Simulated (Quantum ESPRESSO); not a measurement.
# BAs (F-43m): a volume series of phonon spectra, part 4 of 8

Aim: how the vibrations of BAs shift with volume, and the expansion that follows.

What experiment has found for this phase:
- volume expansion coefficient 11.55 1e-6/K near room temperature (given in “Basic Physical Properties of Cubic Boron Arsenide (three times its linear coefficient)”, 2019, arxiv:1911.11281)
- volume expansion coefficient 10.8 1e-6/K near room temperature (given in “Thermal expansion coefficients of high thermal conducting BAs and BP materials (three times its linear coefficient)”, 2019, arxiv:1906.04101)

Quantum ESPRESSO 7.5; DFT LDA, scalar-relativistic, plane waves, GBRV ultrasoft pseudopotentials.

So far. Step 3 (Finding the static equilibrium): After the last step pw.x solved the final cell once more on a basis chosen for it, which moves the energy without moving the atoms. Step 4 (Ground state at this cell): On a basis chosen for the relaxed cell the pressure is -0.068 GPa, small enough for phonons.

## (5) Zone-centre response

In a polar crystal the Born charges and ε∞ give the long-range dipole term that a finite supercell misses. They are those of this k-mesh and were not tested on a denser one; where the gap is small they converge slowly, and the LO modes with them.

Contents of ph.in:

```
phonons
&INPUTPH
  prefix = 'x'
  outdir = './tmp'
  fildyn = 'x.dyn'
  tr2_ph = 1.0d-18
  epsil  = .true.
/
0.000000000 0.000000000 0.000000000
```

Contents of scf.in:

```
&CONTROL
  calculation = 'scf'
  prefix      = 'x'
  outdir      = './tmp'
  pseudo_dir  = './pseudo'
  tprnfor     = .true.
  tstress     = .true.
/
&SYSTEM
  ibrav       = 0
  nat         = 2
  ntyp        = 2
  ecutwfc     = 30.0
  ecutrho     = 180.0
  occupations = 'fixed'
  nbnd        = 6
/
&ELECTRONS
  conv_thr         = 1.0d-12
  mixing_beta      = 0.7
  electron_maxstep = 100
/
ATOMIC_SPECIES
 B      10.8100  B.upf
 As     74.9216  As.upf
CELL_PARAMETERS angstrom
     0.000000000    2.371260870    2.371260870
     2.371260870    0.000000000    2.371260870
     2.371260870    2.371260870    0.000000000
ATOMIC_POSITIONS crystal
 B      0.000000000   0.000000000   0.000000000
 As     0.250000000   0.250000000   0.250000000
K_POINTS automatic
 12 12 12 0 0 0
```

The run is started by

```bash
OMP_NUM_THREADS=1 mpirun -n 8 ph.x -nk 8 -in ph.in > ph.out
```

The log of the run:

```text
[banner, memory and clock lines left out]
Program PHONON v.7.5

     ./tmp/x.save/

     IMPORTANT: XC functional enforced from input :
     Exchange-correlation= PZ
                           (   1   1   0   0   0   0   0)
     Any further DFT definition will be discarded
     Please, verify this is what you really want

     G-vector sticks info

     Reading collected, re-writing distributed wavefunctions in ./tmp/

     Number and degeneracy of irreps per q-point
       N         xq(1)         xq(2)         xq(3)   N irreps
       1   0.000000000   0.000000000   0.000000000       2
        3   3

     Calculation of q =    0.0000000   0.0000000   0.0000000

     phonons

     bravais-lattice index     =            0
     lattice parameter (alat)  =       6.3371  a.u.
     unit-cell volume          =     179.9553 (a.u.)^3
     number of atoms/cell      =            2
     number of atomic types    =            2
     kinetic-energy cut-off    =      30.0000  Ry
     charge density cut-off    =     180.0000  Ry
     convergence threshold     =      1.0E-18
     beta                      =       0.7000
     number of iterations used =            4
     Exchange-correlation= PZ
                           (   1   1   0   0   0   0   0)

     celldm(1)=    6.33714  celldm(2)=    0.00000  celldm(3)=    0.00000
     celldm(4)=    0.00000  celldm(5)=    0.00000  celldm(6)=    0.00000

     crystal axes: (cart. coord. in units of alat)
               a(1) = (  0.0000  0.7071  0.7071 )
               a(2) = (  0.7071  0.0000  0.7071 )
               a(3) = (  0.7071  0.7071  0.0000 )

     reciprocal axes: (cart. coord. in units 2 pi/alat)
               b(1) = ( -0.7071  0.7071  0.7071 )
               b(2) = (  0.7071 -0.7071  0.7071 )
               b(3) = (  0.7071  0.7071 -0.7071 )

     Atoms inside the unit cell:

     Cartesian axes

     site n.  atom      mass           positions (alat units)
        1  B      10.8100   tau(    1) = (    0.00000    0.00000    0.00000  )
        2  As     74.9216   tau(    2) = (    0.35355    0.35355    0.35355  )

     Computing dynamical matrix for
                    q = (   0.0000000   0.0000000   0.0000000 )

     25 Sym.Ops. (with q -> -q+G )

     G cutoff =  183.1046  (   7391 G-vectors)     FFT grid: ( 27, 27, 27)
     G cutoff =  122.0697  (   4015 G-vectors)  smooth grid: ( 24, 24, 24)
     number of k points=    72
                       cart. coord. in units 2pi/alat
        k(    1) = (   0.0000000   0.0000000   0.0000000), wk =   0.0011574
        k(    2) = (   0.0589256   0.0589256  -0.0589256), wk =   0.0092593
        k(    3) = (   0.1178511   0.1178511  -0.1178511), wk =   0.0092593
        k(    4) = (   0.1767767   0.1767767  -0.1767767), wk =   0.0092593
        k(    5) = (   0.2357023   0.2357023  -0.2357023), wk =   0.0092593
        k(    6) = (   0.2946278   0.2946278  -0.2946278), wk =   0.0092593
        k(    7) = (  -0.3535534  -0.3535534   0.3535534), wk =   0.0046296
        k(    8) = (   0.1178511   0.0000000  -0.0000000), wk =   0.0069444
        k(    9) = (   0.1767767   0.0589256  -0.0589256), wk =   0.0277778
        k(   10) = (   0.2357023   0.1178511  -0.1178511), wk =   0.0277778
        k(   11) = (   0.2946278   0.1767767  -0.1767767), wk =   0.0277778
        k(   12) = (   0.3535534   0.2357023  -0.2357023), wk =   0.0277778
        k(   13) = (  -0.2946278  -0.4124790   0.4124790), wk =   0.0277778
        k(   14) = (  -0.2357023  -0.3535534   0.3535534), wk =   0.0277778
        k(   15) = (  -0.1767767  -0.2946278   0.2946278), wk =   0.0277778
        k(   16) = (  -0.1178511  -0.2357023   0.2357023), wk =   0.0277778
[...]
k(   65) = (  -0.2357023  -0.4714045   0.7071068), wk =   0.0277778
        k(   66) = (  -0.1767767  -0.4124790   0.6481812), wk =   0.0555556
        k(   67) = (  -0.1178511  -0.3535534   0.5892557), wk =   0.0277778
        k(   68) = (  -0.1178511  -0.4714045   0.7071068), wk =   0.0277778
        k(   69) = (  -0.0589256  -0.4124790   0.6481812), wk =   0.0555556
        k(   70) = (   0.0000000  -0.3535534   0.5892557), wk =   0.0277778
        k(   71) = (  -0.7071068   0.2357023   0.0000000), wk =   0.0138889
        k(   72) = (  -0.7071068   0.3535534   0.0000000), wk =   0.0069444

     PseudoPot. # 1 for B  read from file:
     ./pseudo/B.upf
     Pseudo is Ultrasoft + core correction, Zval =  3.0
     Using radial grid of  781 points,  4 beta functions with:
                l(1) =   0
                l(2) =   0
                l(3) =   1
                l(4) =   1
     Q(r) pseudized with  8 coefficients,  rinner =    1.100   1.100   1.100

     PseudoPot. # 2 for As read from file:
     ./pseudo/As.upf
     Pseudo is Ultrasoft + core correction, Zval =  5.0
     Using radial grid of  875 points,  6 beta functions with:
                l(1) =   0
                l(2) =   0
                l(3) =   1
                l(4) =   1
                l(5) =   2
                l(6) =   2
     Q(r) pseudized with  8 coefficients,  rinner =    1.300   1.300   1.300
                                                       1.300   1.300

     Mode symmetry, T_d (-43m)  point group:

     Electric field:
     Dielectric constant
     Born effective charges as d Force / d E

     Atomic displacements:
     There are    2 irreducible representations

     Representation     1      3 modes -  To be done

     Representation     2      3 modes -  To be done

     Alpha used in Ewald sum =   1.9000

     Electric Fields Calculation

      thresh= 1.000E-02 alpha_mix =  0.700 |ddv_scf|^2 =  2.534E-07

      thresh= 5.034E-05 alpha_mix =  0.700 |ddv_scf|^2 =  3.382E-09

      thresh= 5.816E-06 alpha_mix =  0.700 |ddv_scf|^2 =  1.501E-10

      thresh= 1.225E-06 alpha_mix =  0.700 |ddv_scf|^2 =  5.006E-13

      thresh= 7.076E-08 alpha_mix =  0.700 |ddv_scf|^2 =  2.204E-14

      thresh= 1.485E-08 alpha_mix =  0.700 |ddv_scf|^2 =  3.818E-17

      thresh= 6.179E-10 alpha_mix =  0.700 |ddv_scf|^2 =  4.766E-19

     End of electric fields calculation

          Dielectric constant in cartesian axis

          (       9.694548932       0.000000000      -0.000000000 )
          (      -0.000000000       9.694548932      -0.000000000 )
          (      -0.000000000      -0.000000000       9.694548932 )

          Effective charges (d Force / dE) in cartesian axis without acoustic sum rule applied (asr)

           atom    1  B     Mean Z*:       -0.53538
      Ex  (       -0.53538        0.00000        0.00000 )
      Ey  (        0.00000       -0.53538       -0.00000 )
      Ez  (        0.00000       -0.00000       -0.53538 )
           atom    2  As    Mean Z*:        0.53557
      Ex  (        0.53557        0.00000        0.00000 )
      Ey  (        0.00000        0.53557        0.00000 )
      Ez  (        0.00000        0.00000        0.53557 )

          Effective charges Sum: Mean:        0.00019
              0.00019        0.00000        0.00000
              0.00000        0.00019       -0.00000
              0.00000        0.00000        0.00019

          Effective charges (d Force / dE) in cartesian axis with asr applied:
           atom    1  B     Mean Z*:       -0.53547
      E*x (       -0.53547       -0.00000        0.00000 )
      E*y (       -0.00000       -0.53547       -0.00000 )
      E*z (        0.00000       -0.00000       -0.53547 )
           atom    2  As    Mean Z*:        0.53547
      E*x (        0.53547        0.00000       -0.00000 )
      E*y (        0.00000        0.53547        0.00000 )
      E*z (       -0.00000        0.00000        0.53547 )

     Representation #   1 modes #   1   2   3

     Self-consistent Calculation

      thresh= 1.000E-02 alpha_mix =  0.700 |ddv_scf|^2 =  1.646E-07

      thresh= 4.057E-05 alpha_mix =  0.700 |ddv_scf|^2 =  1.127E-08

      thresh= 1.062E-05 alpha_mix =  0.700 |ddv_scf|^2 =  2.400E-11

      thresh= 4.899E-07 alpha_mix =  0.700 |ddv_scf|^2 =  9.360E-13

      thresh= 9.675E-08 alpha_mix =  0.700 |ddv_scf|^2 =  2.554E-15

      thresh= 5.054E-09 alpha_mix =  0.700 |ddv_scf|^2 =  1.935E-17

      thresh= 4.399E-10 alpha_mix =  0.700 |ddv_scf|^2 =  1.099E-18

      thresh= 1.048E-10 alpha_mix =  0.700 |ddv_scf|^2 =  9.510E-21

     End of self-consistent calculation

     Convergence has been achieved

     Representation #   2 modes #   4   5   6

     Self-consistent Calculation

      thresh= 1.000E-02 alpha_mix =  0.700 |ddv_scf|^2 =  9.210E-08

      thresh= 3.035E-05 alpha_mix =  0.700 |ddv_scf|^2 =  1.553E-09

      thresh= 3.941E-06 alpha_mix =  0.700 |ddv_scf|^2 =  1.176E-10

      thresh= 1.085E-06 alpha_mix =  0.700 |ddv_scf|^2 =  2.529E-13

      thresh= 5.029E-08 alpha_mix =  0.700 |ddv_scf|^2 =  5.334E-15

      thresh= 7.303E-09 alpha_mix =  0.700 |ddv_scf|^2 =  2.838E-17

      thresh= 5.327E-10 alpha_mix =  0.700 |ddv_scf|^2 =  1.555E-18

      thresh= 1.247E-10 alpha_mix =  0.700 |ddv_scf|^2 =  9.940E-21

     End of self-consistent calculation

     Convergence has been achieved

     Number of q in the star =    1
     List of q in the star:
          1   0.000000000   0.000000000   0.000000000

          Dielectric constant in cartesian axis

          (       9.694548932       0.000000000      -0.000000000 )
          (      -0.000000000       9.694548932      -0.000000000 )
          (      -0.000000000      -0.000000000       9.694548932 )

          Effective charges (d Force / dE) in cartesian axis without acoustic sum rule applied (asr)

           atom    1  B     Mean Z*:       -0.53538
      Ex  (       -0.53538        0.00000        0.00000 )
      Ey  (        0.00000       -0.53538       -0.00000 )
      Ez  (        0.00000       -0.00000       -0.53538 )
           atom    2  As    Mean Z*:        0.53557
      Ex  (        0.53557        0.00000        0.00000 )
      Ey  (        0.00000        0.53557        0.00000 )
      Ez  (        0.00000        0.00000        0.53557 )

          Effective charges Sum: Mean:        0.00019
              0.00019        0.00000        0.00000
              0.00000        0.00019       -0.00000
              0.00000        0.00000        0.00019

          Effective charges (d Force / dE) in cartesian axis with asr applied:
           atom    1  B     Mean Z*:       -0.53547
      E*x (       -0.53547       -0.00000        0.00000 )
      E*y (       -0.00000       -0.53547       -0.00000 )
      E*z (        0.00000       -0.00000       -0.53547 )
           atom    2  As    Mean Z*:        0.53547
      E*x (        0.53547        0.00000       -0.00000 )
      E*y (        0.00000        0.53547        0.00000 )
      E*z (       -0.00000        0.00000        0.53547 )

     Diagonalizing the dynamical matrix

     q = (    0.000000000   0.000000000   0.000000000 )

 **************************************************************************
     freq (    1) =      -0.270517 [THz] =      -9.023482 [cm-1]
     freq (    2) =      -0.270517 [THz] =      -9.023482 [cm-1]
     freq (    3) =      -0.270517 [THz] =      -9.023482 [cm-1]
     freq (    4) =      21.106243 [THz] =     704.028472 [cm-1]
     freq (    5) =      21.106243 [THz] =     704.028472 [cm-1]
     freq (    6) =      21.106243 [THz] =     704.028472 [cm-1]
 **************************************************************************

     Mode symmetry, T_d (-43m)  point group:

     freq (   1-   3) =         -9.0  [cm-1]   --> T_2  G_15 P_4   I+R
     freq (   4-   6) =        704.0  [cm-1]   --> T_2  G_15 P_4   I+R
```

Elapsed: 15 s, on 8 MPI ranks of Arm Neoverse V1, shared host.

Numbers from this step:

```yaml
gamma_frequencies: -9.02, -9.02, -9.02, 704.0, 704.0, 704.0 cm⁻¹ (negative: imaginary)
gamma_symmetry: T_2 G_15 P_4 I+R, T_2 G_15 P_4 I+R, T_2 G_15 P_4 I+R, T_2 G_15 P_4 I+R, T_2 G_15 P_4 I+R, T_2 G_15 P_4 I+R
```

ε∞:

```
9.69 0.00 0.00
0.00 9.69 0.00
0.00 0.00 9.69
```

Born charge (rows field, columns displacement), before the sum rule (e), principal values of the symmetric part by kind of site:

| atom | atoms with these values | low | middle | high | mean |
| --- | --- | --- | --- | --- | --- |
| B1 | 1 | -0.5354 | -0.5354 | -0.5354 | -0.5354 |
| As2 | 1 | 0.5356 | 0.5356 | 0.5356 | 0.5356 |

In full for B1:

```
-0.5354  0.0000  0.0000
 0.0000 -0.5354  0.0000
 0.0000  0.0000 -0.5354
```

The Born charges sum to zero within 1.9e-4 e; the rest is removed before use. Acoustic frequencies in this log differ from zero by the error of the sum rule, which ph.x does not impose.

(Part 4 of 8 ends here.)

[Logs are printed without paths, hosts, clocks, repeated set-up lines and the standing remarks that a program may print on its own settings, such as how far it seeks lower states.]

[Hosts, paths, dates, database ids (printed as entryN), source tags and the programs' standing remarks are cut or masked in the printed files.]

[A step with changed settings may run another functional than the one named; its input shows which.]

[Of the runs on displaced cells, only some may be shown.]
